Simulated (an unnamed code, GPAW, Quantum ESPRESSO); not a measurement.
# Angle-resolved view of monolayer PbSnS2, part 6 of 8

How far below the vacuum do the levels of monolayer PbSnS2 lie, and where along the normal do they sit?

unnamed code, Quantum ESPRESSO 7.5 and GPAW 26.7.0; DFT, PBEsol, plane-wave PAW, default files, scalar-relativistic (the session's first sound run).

So far, ionisation potential, upper face (eV): step 3 (relaxing the atoms, PBEsol) 4.28; step 4 (layer-resolved bands, DOS and potential, PBEsol) 4.18; step 5 (with spin–orbit coupling, PBEsol spin-orbit) 4.27; step 7 (Quantum ESPRESSO: planar potential) 4.28.

**9. Quantum ESPRESSO: bands**

Level of this step: DFT, PBEsol, plane waves, ultrasoft GBRV pseudopotentials, scalar-relativistic (Quantum ESPRESSO).

The main run's cell is run in Quantum ESPRESSO, with other potentials, to see which digits hang on the program.

The input, bands.in:

```
&control
  calculation = 'bands'
  prefix = 'pes'
  outdir = './tmp'
  pseudo_dir = './pp'
  verbosity = 'high'
  tefield = .true.
  dipfield = .true.
/
&system
  ibrav = 0
  nat = 4
  ntyp = 3
  ecutwfc = 40.0
  ecutrho = 200.0
  occupations = 'smearing'
  nbnd = 28
  smearing = 'fd'
  degauss = 0.00147
  edir = 3
  emaxpos = 0.98
  eopreg = 0.04
  eamp = 0.0
/
&electrons
  conv_thr = 2.4e-08
  mixing_beta = 0.3
  electron_maxstep = 120
  mixing_mode = 'local-TF'
  diago_full_acc = .true.
/
ATOMIC_SPECIES
Pb 207.2000 pb_pbesol_v1.uspp.F.UPF
S 32.0600 s_pbesol_v1.4.uspp.F.UPF
Sn 118.7100 sn_pbesol_v1.4.uspp.F.UPF
CELL_PARAMETERS angstrom
 4.176721632 0.000000000 0.000000000
 -0.004338268 4.227815371 0.000000000
 0.000000000 0.000000000 17.881688488
ATOMIC_POSITIONS crystal
Pb 0.095055685 0.823091517 0.576863465
S 0.593758263 0.356740213 0.565240951
S 0.093259776 0.871371499 0.430124239
Sn 0.595700230 0.299070242 0.422161094
K_POINTS crystal
48
 0.50000000 0.00000000 0.00000000 1
 0.45833333 0.00000000 0.00000000 1
 0.41666667 0.00000000 0.00000000 1
 0.37500000 0.00000000 0.00000000 1
 0.33333333 0.00000000 0.00000000 1
 0.29166667 0.00000000 0.00000000 1
 ! [... 40 more points ...]
 0.50000000 0.08333333 0.00000000 1
 0.50000000 0.04166667 0.00000000 1
```

The run is started by

```sh
OMP_NUM_THREADS=1 mpirun -n 4 pw.x -nk 4 -in bands.in > bands.out
```

Numbers of over 12 decimals in the logs are rounded to 6 here.

Output:

```text
[banner, memory and clock lines left out]
Program PWSCF v.7.5 starts

          URL

     Presently no symmetry can be used with electric field

     Atomic positions and unit cell read from directory:
     ./tmp/pes.save/

     G-vector sticks info

     bravais-lattice index     =            0
     lattice parameter (alat)  =       7.8929  a.u.
     unit-cell volume          =    2130.8686 (a.u.)^3
     number of atoms/cell      =            4
     number of atomic types    =            3
     number of electrons       =        40.00
     number of Kohn-Sham states=           28
     kinetic-energy cutoff     =      40.0000  Ry
     charge density cutoff     =     200.0000  Ry
     Exchange-correlation= SLA  PW   PSX  PSC
                           (   1   4  10   8   0   0   0)

     celldm(1)=   7.892860  celldm(2)=   0.000000  celldm(3)=   0.000000
     celldm(4)=   0.000000  celldm(5)=   0.000000  celldm(6)=   0.000000

     crystal axes: (cart. coord. in units of alat)
               a(1) = (   1.000000   0.000000   0.000000 )
               a(2) = (  -0.001039   1.012233   0.000000 )
               a(3) = (   0.000000   0.000000   4.281274 )

     reciprocal axes: (cart. coord. in units 2 pi/alat)
               b(1) = (  1.000000  0.001026 -0.000000 )
               b(2) = (  0.000000  0.987915  0.000000 )
               b(3) = (  0.000000 -0.000000  0.233575 )

     PseudoPot. # 1 for Pb read from file:
     ./pp/pb_pbesol_v1.uspp.F.UPF
     Pseudo is Ultrasoft + core correction, Zval = 14.0
     Generated by new atomic code, or converted to UPF format
     Using radial grid of  899 points,  6 beta functions with:
                l(1) =   0
                l(2) =   0
                l(3) =   1
[...]
Q(r) pseudized with  6 coefficients,  rinner =    1.000   1.000   1.000
                                                       1.000   1.000

     PseudoPot. # 2 for S  read from file:
     ./pp/s_pbesol_v1.4.uspp.F.UPF
     Pseudo is Ultrasoft + core correction, Zval =  6.0
     Generated by new atomic code, or converted to UPF format
     Using radial grid of  907 points,  6 beta functions with:
[...]
Q(r) pseudized with  8 coefficients,  rinner =    1.300   1.300   1.300
                                                       1.300   1.300

     PseudoPot. # 3 for Sn read from file:
     ./pp/sn_pbesol_v1.4.uspp.F.UPF
     Pseudo is Ultrasoft + core correction, Zval = 14.0
     Generated by new atomic code, or converted to UPF format
     Using radial grid of  891 points,  6 beta functions with:
[...]
l(5) =   2
                l(6) =   2
     Q(r) pseudized with  8 coefficients,  rinner =    1.350   1.350   1.350
                                                       1.350   1.350

[...]
k(    1) = (   0.5000000   0.0005131   0.0000000), wk =   0.0416667
        k(    2) = (   0.4583333   0.0004703   0.0000000), wk =   0.0416667
        k(    3) = (   0.4166667   0.0004276   0.0000000), wk =   0.0416667
[...]
cryst. coord.
[...]
k(   47) = (   0.5000000   0.0833333   0.0000000), wk =   0.0416667
        k(   48) = (   0.5000000   0.0416667   0.0000000), wk =   0.0416667

     Dense  grid:   101745 G-vectors     FFT dimensions: (  36,  36, 160)

     Smooth grid:    72747 G-vectors     FFT dimensions: (  32,  36, 144)

     Check: negative core charge=   -0.000004

     The potential is recalculated from file :
     ./tmp/pes.save/charge-density

     negative rho (up, down):  1.933E-02 0.000E+00

     Adding external electric field

     Computed dipole along edir(3) :
        Elec. dipole         -0.0090 Ry au,         -0.0229 Debye
        Ion. dipole          -0.0083 Ry au,         -0.0210 Debye
        Dipole                0.1234 Ry au,          0.3138 Debye
        Dipole field          0.0007 Ry au,

        Potential amp.       -0.0472 Ry
        Total length         32.4398 bohr

     Starting wfcs are   26 randomized atomic wfcs +    2 random wfcs

     Band Structure Calculation
     Davidson diagonalization with overlap

     Computing kpt #:     1  of    12 on this pool
     c_bands:  1 eigenvalues not converged

     Computing kpt #:     2  of    12 on this pool
     c_bands:  7 eigenvalues not converged

     Computing kpt #:     3  of    12 on this pool
     c_bands:  1 eigenvalues not converged

     Computing kpt #:     4  of    12 on this pool
     c_bands:  3 eigenvalues not converged

     Computing kpt #:     5  of    12 on this pool
     c_bands:  7 eigenvalues not converged

     Computing kpt #:     6  of    12 on this pool
     c_bands:  7 eigenvalues not converged

     Computing kpt #:     7  of    12 on this pool

 %%%%%%%%%%%%%%%%%%%%%%%%%%%%%%%%%%%%%%%%%%%%%%%%%%%%%%%%%%%%%%%%%%%%%%%%%%%%%%
     Error in routine c_bands (1):
     too many bands are not converged
 %%%%%%%%%%%%%%%%%%%%%%%%%%%%%%%%%%%%%%%%%%%%%%%%%%%%%%%%%%%%%%%%%%%%%%%%%%%%%%

     stopping ...
MPI_ABORT was invoked on rank 0 in communicator MPI_COMM_WORLD
  Errorcode: 1

NOTE: invoking MPI_ABORT causes Open MPI to kill all MPI processes.
You may or may not see output from other processes, depending on
exactly when Open MPI kills them.

"abort". This may have caused other processes in the application to be
terminated by signals sent by prterun (as reported here).
```

The run ended with an error.

**10. The same cell in GPAW**

This step: DFT, PBEsol, PAW datasets of GPAW, plane waves, scalar-relativistic (GPAW 26.7.0).

GPAW, with its own PAW datasets and plane waves, is a further check on the main run's cell.

The input, run.py:

```python
import json
import numpy as np
from ase import Atoms
from ase.parallel import paropen
from gpaw import GPAW, PW, FermiDirac, Mixer, MixerDif, setup_paths

setup_paths.insert(0, '.')
atoms = Atoms(['Pb', 'S', 'S', 'Sn'],
              cell=[[4.176722, 0.0, 0.0], [-0.004338, 4.227815, 0.0], [0.0, 0.0, 17.881688]],
              scaled_positions=[[0.095056, 0.823092, 0.576863], [0.593758, 0.35674, 0.565241], [0.09326, 0.871371, 0.430124], [0.5957, 0.29907, 0.422161]],
              pbc=(True, True, False))
params = dict(mode=PW(420),
              xc='PBEsol',
              kpts={'size': (6, 6, 1), 'gamma': True},
              occupations=FermiDirac(0.02),
              nbands=-8,
              maxiter=200,
              txt='gs.txt',
              mixer=Mixer(0.05, 8, 80),
              poissonsolver={'dipolelayer': 'xy'})
atoms.calc = calc = GPAW(**params)
atoms.get_potential_energy()
ef = calc.get_fermi_level()
nk, ns = len(calc.get_ibz_k_points()), calc.get_number_of_spins()
out = dict(free=atoms.get_potential_energy(force_consistent=True), ef=ef, nel=calc.get_number_of_electrons(), cell=atoms.cell[:], frac=atoms.get_scaled_positions(wrap=False),
           eig=[[calc.get_eigenvalues(k, s) for k in range(nk)] for s in range(ns)], forces=atoms.get_forces(apply_constraint=False))
out['v'] = calc.get_electrostatic_potential().mean(axis=(0, 1))
out['site_potential'] = calc.get_atomic_electrostatic_potentials()
dos = calc.dos(shift_fermi_level=False)
e = ef + np.arange(-30, 12, 0.05)
out['e'], out['dos'] = e - ef, dos.raw_dos(e, width=0.12)
kpts = [[0.5, 0.0, 0.0], [0.458333, 0.0, 0.0], [0.416667, 0.0, 0.0], [0.375, 0.0, 0.0], ..., [0.5, 0.041667, 0.0]]  # list cut here
bands = calc.fixed_density(kpts=kpts, symmetry='off', txt='bands.txt', convergence={'bands': -2})
out['band_e'] = [[bands.get_eigenvalues(k, s) for k in range(len(kpts))] for s in range(ns)]
bands.write('bands.gpw', mode='all')
with paropen('out.json', 'w') as f:
    json.dump(out, f, default=lambda a: a.tolist())
```

The run is started by

```sh
gpaw-setup -f PBEsol Pb > setup.log
gpaw-setup -f PBEsol S > setup.log
gpaw-setup -f PBEsol Sn > setup.log
OMP_NUM_THREADS=1 mpirun -n 4 gpaw python run.py > run.log
```

Output:

```text
__  _  _
 | _ |_)|_||  |
 |__||  | ||/\| - 26.7.0

units:  Angstrom and eV
cores:  4
OpenMP: True

Versions:

Paths:

Git-hashes:

OMP_NUM_THREADS: 1

Environment variables:
  GPAW_CPUPY:          False
  GPAW_DEBUG:          False
  GPAW_MPI_BACKEND:    cgpaw
  GPAW_MPI_OPTIONS:    None
  GPAW_NO_C_EXTENSION: False
  GPAW_NO_GPU_MPI:     False
  GPAW_TRACE:          False
  GPAW_USE_GPUS:       False

Input parameters:
  mode=PW(ecut=420.0),
  kpts=MonkhorstPack(size=(6, 6, 1), gamma=True),
  maxiter=200,
  mixer=Pulay(name='pulay', nmaxold=8, beta=0.05, weight=80, sigma=0.015, g_ss=None),
  nbands=-8,
  occupations=Occupations(name='fermi-dirac', width=0.02, fixmagmom=False),
  poissonsolver=PoissonSolver(dipolelayer='xy'),
  xc=XC(name='PBEsol')

Diagonalizing LCAO Hamiltonian
Converting LCAO to pw mode

         Pb
            S

         S
            Sn

Atoms  # Å, Bohr magnetons
|   | symbol |        x |        y |         z |    initial magnetic moments |
|---|--------|----------|----------|-----------|-----------------------------|
| 0 |     Pb | 0.393452 | 3.479881 | 10.315284 | ( 0.0000,  0.0000,  0.0000) |
| 1 |      S | 2.478415 | 1.508231 | 10.107463 | ( 0.0000,  0.0000,  0.0000) |
| 2 |      S | 0.385741 | 3.683995 |  7.691343 | ( 0.0000,  0.0000,  0.0000) |
| 3 |     Sn | 2.486776 | 1.264413 |  7.548951 | ( 0.0000,  0.0000,  0.0000) |

Unit cell  # Å
| periodic |         x |        y |         z |   lengths |    angles |
|----------|-----------|----------|-----------|-----------|-----------|
|      yes |  4.176722 | 0.000000 |  0.000000 |  4.176722 | 90.000000 |
|      yes | -0.004338 | 4.227815 |  0.000000 |  4.227817 | 90.000000 |
|       no |  0.000000 | 0.000000 | 17.881688 | 17.881688 | 90.058789 |

Number of symmetries: 1
Symmetry operations  # r_c * U_cc + t_c -> r_c
|   | kind |            matrix            |
|---|------|------------------------------|
| 0 |  E   |  1, 0, 0,  0, 1, 0,  0, 0, 1 |

BZ-sampling:
  Number of BZ points: 36
  Number of IBZ points: 20

  Monkhorst-Pack size: [6, 6, 1]
  Monkhorst-Pack shift: [0.083333, 0.083333, 0.0]

K-points  # in reciprocal-cell coordinates
|     |                                coordinates |     weight |
|-----|--------------------------------------------|------------|
|   0 | (  0.00000000,   0.00000000,   0.00000000) | 0.02777778 |
|   1 | (  0.00000000,   0.16666667,   0.00000000) | 0.05555556 |
|   2 | (  0.00000000,   0.33333333,   0.00000000) | 0.05555556 |
|   3 | (  0.00000000,   0.50000000,   0.00000000) | 0.02777778 |
|   4 | (  0.16666667,  -0.33333333,   0.00000000) | 0.05555556 |
|   5 | (  0.16666667,  -0.16666667,   0.00000000) | 0.05555556 |
|   6 | (  0.16666667,   0.00000000,   0.00000000) | 0.05555556 |
|   7 | (  0.16666667,   0.16666667,   0.00000000) | 0.05555556 |
|   8 | (  0.16666667,   0.33333333,   0.00000000) | 0.05555556 |
|   9 | (  0.16666667,   0.50000000,   0.00000000) | 0.05555556 |
| ... |                                            |            |
|  19 | (  0.50000000,   0.50000000,   0.00000000) | 0.02777778 |

Plane wave coefficients: 6202
Cutoff: 420.0 eV

Spin-components: 1 (collinear spins)
Bands:           28
Projectors:      22
Spin-degeneracy: 2
Datatype:        complex128

  Storage: CPU
  Wave functions: 54_736_640 bytes (13_684_160 per core)
  Projectors: 58_646_400 bytes (14_661_600 per core)

Parallelization:
  kpt:    4
  domain: 1
  band:   1

Density:
  Valence electrons: 40.0
  Components: 1
  Grid points: [20 20 90]
  Charge: 0.0  # |e|

Potential:
  Grid points: [20 20 90]

species:
  Pb:
    name:    Lead
    Z:       82.0
    valence: 14
    core:    68
    charge:  0.0  # [|e|]
    compensation charges:
      type: gauss
      rc: 0.38  # [Å]
      lmax: 2
    cutoffs:
      filter: 2.36  # [Å]
      core: 2.43  # [Å]
    projectors
    | kind |    occ | energy [eV] | rcut [Å] |
    |------|--------|-------------|----------|
    |   6s |  2.000 |     -12.024 |    1.259 |
    |   6p |  2.000 |      -3.525 |    1.275 |
    |   5d | 10.000 |     -21.194 |    1.217 |
    |    s |        |      15.187 |    1.259 |
    |    p |        |      23.686 |    1.275 |
    |    d |        |       6.017 |    1.217 |

    Using partial waves for Pb as LCAO basis

  S:
    name:    Sulfur
    Z:       16.0
    valence: 6
    core:    10
    charge:  0.0  # [|e|]
    compensation charges:
      type: gauss
      rc: 0.24  # [Å]
      lmax: 2
    cutoffs:
      filter: 1.77  # [Å]
      core: 1.66  # [Å]
    projectors
    | kind |    occ | energy [eV] | rcut [Å] |
    |------|--------|-------------|----------|
    |   3s |  2.000 |     -17.192 |    0.974 |
    |   3p |  4.000 |      -6.978 |    0.979 |
    |    s |        |      10.020 |    0.974 |
    |    p |        |      20.234 |    0.979 |
    |    d |        |       0.000 |    0.900 |

    Using partial waves for S as LCAO basis

  Sn:
    name:    Tin
    Z:       50.0
    valence: 14
    core:    36
    charge:  0.0  # [|e|]
    compensation charges:
      type: gauss
      rc: 0.38  # [Å]
      lmax: 2
    cutoffs:
      filter: 2.23  # [Å]
      core: 2.35  # [Å]
    projectors
    | kind |    occ | energy [eV] | rcut [Å] |
    |------|--------|-------------|----------|
    |   5s |  2.000 |     -10.584 |    1.201 |
    |   5p |  2.000 |      -3.711 |    1.270 |
    |   4d | 10.000 |     -25.798 |    1.185 |
    |    s |        |      16.628 |    1.201 |
    |    p |        |      23.501 |    1.270 |
    |    d |        |       1.413 |    1.185 |

    Using partial waves for Sn as LCAO basis

Reference energy: -756739.296266  # eV

eigensolver:
  PPCG
  Converge bands: occupied
  niter=2

density mixing:
  Pulay-Mixer
  Linear mixing parameters: 0.05
  Old densities: 8
  Fourier metric: weight=80, sigma=0.015

occupation numbers:
  Fermi-Dirac:
    width: 0.0200  # eV

<gpaw.new.pw.poisson.DipoleLayerPWPoissonSolver object at 0x1535a4464e00>
xc functional:
  name: PBEsol with 2 nearest neighbor stencil

convergence criteria:
- Maximum [total energy] change in last 3 cyles: 0.0005 eV / valence electron
- Maximum integral of absolute [dens]ity change: 0.0001 electrons / valence electron
- Maximum integral of absolute [eigenst]ate change: 4e-08 eV^2 / valence electron
maximum number of iterations: 200

SCF iterations
|iter     |      energy | eigst |  dens |
|---------|-------------|-------|-------|
|iter:   1|  -19.667590 | -0.02 |       |
|iter:   2|  -19.487492 | -1.57 | -1.18 |
|iter:   3|  -18.931681 | -1.61 | -1.23 |
|iter:   4|  -18.916035 | -2.99 | -1.56 |
|iter:   5|  -18.905435 | -3.09 | -1.61 |
|iter:   6|  -18.897129c| -2.83 | -1.71 |
|iter:   7|  -18.896233c| -3.57 | -2.26 |
|iter:   8|  -18.895252c| -3.42 | -2.45 |
|iter:   9|  -18.894983c| -4.50 | -2.85 |
|iter:  10|  -18.894957c| -4.74 | -2.97 |
|iter:  11|  -18.894927c| -5.42 | -3.41 |
|iter:  12|  -18.894926c| -6.66 | -3.60 |
|iter:  13|  -18.894932c| -6.73 | -3.69 |
|iter:  14|  -18.894933c| -7.61c| -4.21c|

Converged in 14 steps
Energy contributions relative to reference atoms: (reference = -756739.296266)

Energy contributions:
  Kinetic:          26.046015
  Coulomb:         -27.701074
  Zero:              0.122411
  External:          0.000000
  Xc:              -17.362284
  Entropy:          -0.000000
  Spinorbit:         0.000000
  ----------------------------
  Free energy:     -18.894933
  Extrapolated:    -18.894933

dipole moment: (-16.864955, 8.638579, 0.062725)  # |e|*Ang

Fermi level: -0.976
Eigenvalues  # (at kpt = [0.000, 0.000, 0.000])
| band index |      eig [eV] | occ [0-2] |
|------------|---------------|-----------|
|          0 |       -22.081 |     2.000 |
|        ... |               |           |
|         12 |        -8.324 |     2.000 |
|         13 |        -6.221 |     2.000 |
|         14 |        -4.801 |     2.000 |
|         15 |        -4.369 |     2.000 |
|         16 |        -4.295 |     2.000 |
|         17 |        -3.117 |     2.000 |
|         18 |        -2.998 |     2.000 |
|         19 |        -1.691 |     2.000 |
|         20 |         0.478 |     0.000 |
|         21 |         2.289 |     0.000 |
|         22 |         2.575 |     0.000 |
|         23 |         3.304 |     0.000 |
|         24 |         3.474 |     0.000 |
|         25 |         3.525 |     0.000 |
|         26 |         3.801 |     0.000 |
|         27 |         4.586 |     0.000 |

Gap: 1.701 eV
Transition (v -> c):
  (s=0, k=3, n=19, [0.00, 0.50, 0.00]) -> (s=0, k=16, n=20, [0.50, 0.00, 0.00])
Direct/indirect transitions are different
Direct gap: 1.732 eV
Transition at: (s=0, k=3, n=19, [0.00, 0.50, 0.00])
vacuum-level: 3.224  # V
Workfunctions: 3.879, 4.521 eV (top, bottom)

Forces  # eV/Ang
|        x |        y |        z |
|----------|----------|----------|
| -0.00039 | -0.00687 | -0.01428 |  # Pb   0
|  0.00040 | -0.00477 |  0.00879 |  # S    1
|  0.00254 | -0.00050 | -0.00649 |  # S    2
| -0.00267 |  0.01236 |  0.00850 |  # Sn   3

```

Hardware: 4 MPI ranks.

Numbers from this step:

```yaml
free_energy: -18.89 eV
fermi_energy: -0.9757 eV
gap_on_the_k_mesh: 1.701 eV
ionisation_potential_upper_face: 4.201 eV
upper_vacuum_level_less_the_lowest_empty_level_kohn_sham_affinity: 2.844 eV
ionisation_potential_lower_face: 4.843 eV
gap_on_the_path: 1.357 eV
```

A(k,E), total over k along the path and E. Zero: valence-band maximum.

Values in eV⁻¹, 12 rows by 16 columns, each cell a mean:
```
2.37 2.08 1.52 0.77 0.87 1.37 2.00 2.26 2.62 1.63 1.69 0.66 0.84 1.74 1.61 2.80
1.90 1.77 1.24 0.66 0.63 1.14 1.76 1.85 1.14 1.46 0.24 0.09 0.09 0.33 1.63 1.39
1.16 0.66 0.25 0.48 0.51 0.28 0.58 1.18 1.44 0.28 0.07 0.05 0.05 0.08 0.35 1.33
0.50 0.33 0.17 0.18 0.18 0.17 0.34 0.71 0.54 0.15 0.07 0.06 0.06 0.07 0.16 0.40
1.59 1.52 1.26 0.99 0.99 1.25 1.48 1.33 1.53 0.97 0.20 0.13 0.13 0.20 1.08 1.70
1.89 1.56 1.70 1.72 1.66 1.66 1.53 1.73 1.35 1.38 1.71 1.68 1.68 1.76 1.34 1.68
2.13 2.06 1.61 0.94 0.95 1.52 2.04 2.31 2.66 2.17 1.83 0.70 0.77 1.92 2.40 2.36
0.26 0.85 1.48 2.31 2.37 1.62 0.91 0.29 0.28 1.46 0.92 1.70 1.64 1.12 1.29 0.24
0.07 0.09 0.18 0.33 0.35 0.19 0.10 0.07 0.07 0.24 1.51 1.59 1.68 1.22 0.13 0.07
0.05 0.07 0.44 0.92 0.91 0.62 0.10 0.05 0.05 0.08 0.20 0.58 0.47 0.14 0.06 0.05
0.12 0.62 0.62 0.15 0.14 0.46 0.81 0.29 0.21 0.47 0.86 0.97 0.95 0.66 0.20 0.11
0.86 0.39 0.47 0.87 0.88 0.57 0.21 0.71 0.79 0.54 0.51 0.87 0.85 0.61 0.81 0.88
```
Columns: k along the path (Å⁻¹) from 0 to 2.99; rows upwards: E (eV) from -7.27 to 3.67.

(Part 6 of 8 ends here.)

[Logs are printed without paths, hosts, clocks, repeated set-up lines and the standing remarks that a program may print on its own settings, such as how far it seeks lower states.]

[Hosts, paths, dates, database ids (printed as entryN), source tags and the programs' standing remarks are cut or masked in the printed files.]

[Maps of the electrostatic potential energy from the unnamed code leave out the sawtooth potential of an applied field or a dipole correction, so their vacuum need not be flat; work functions include it.]
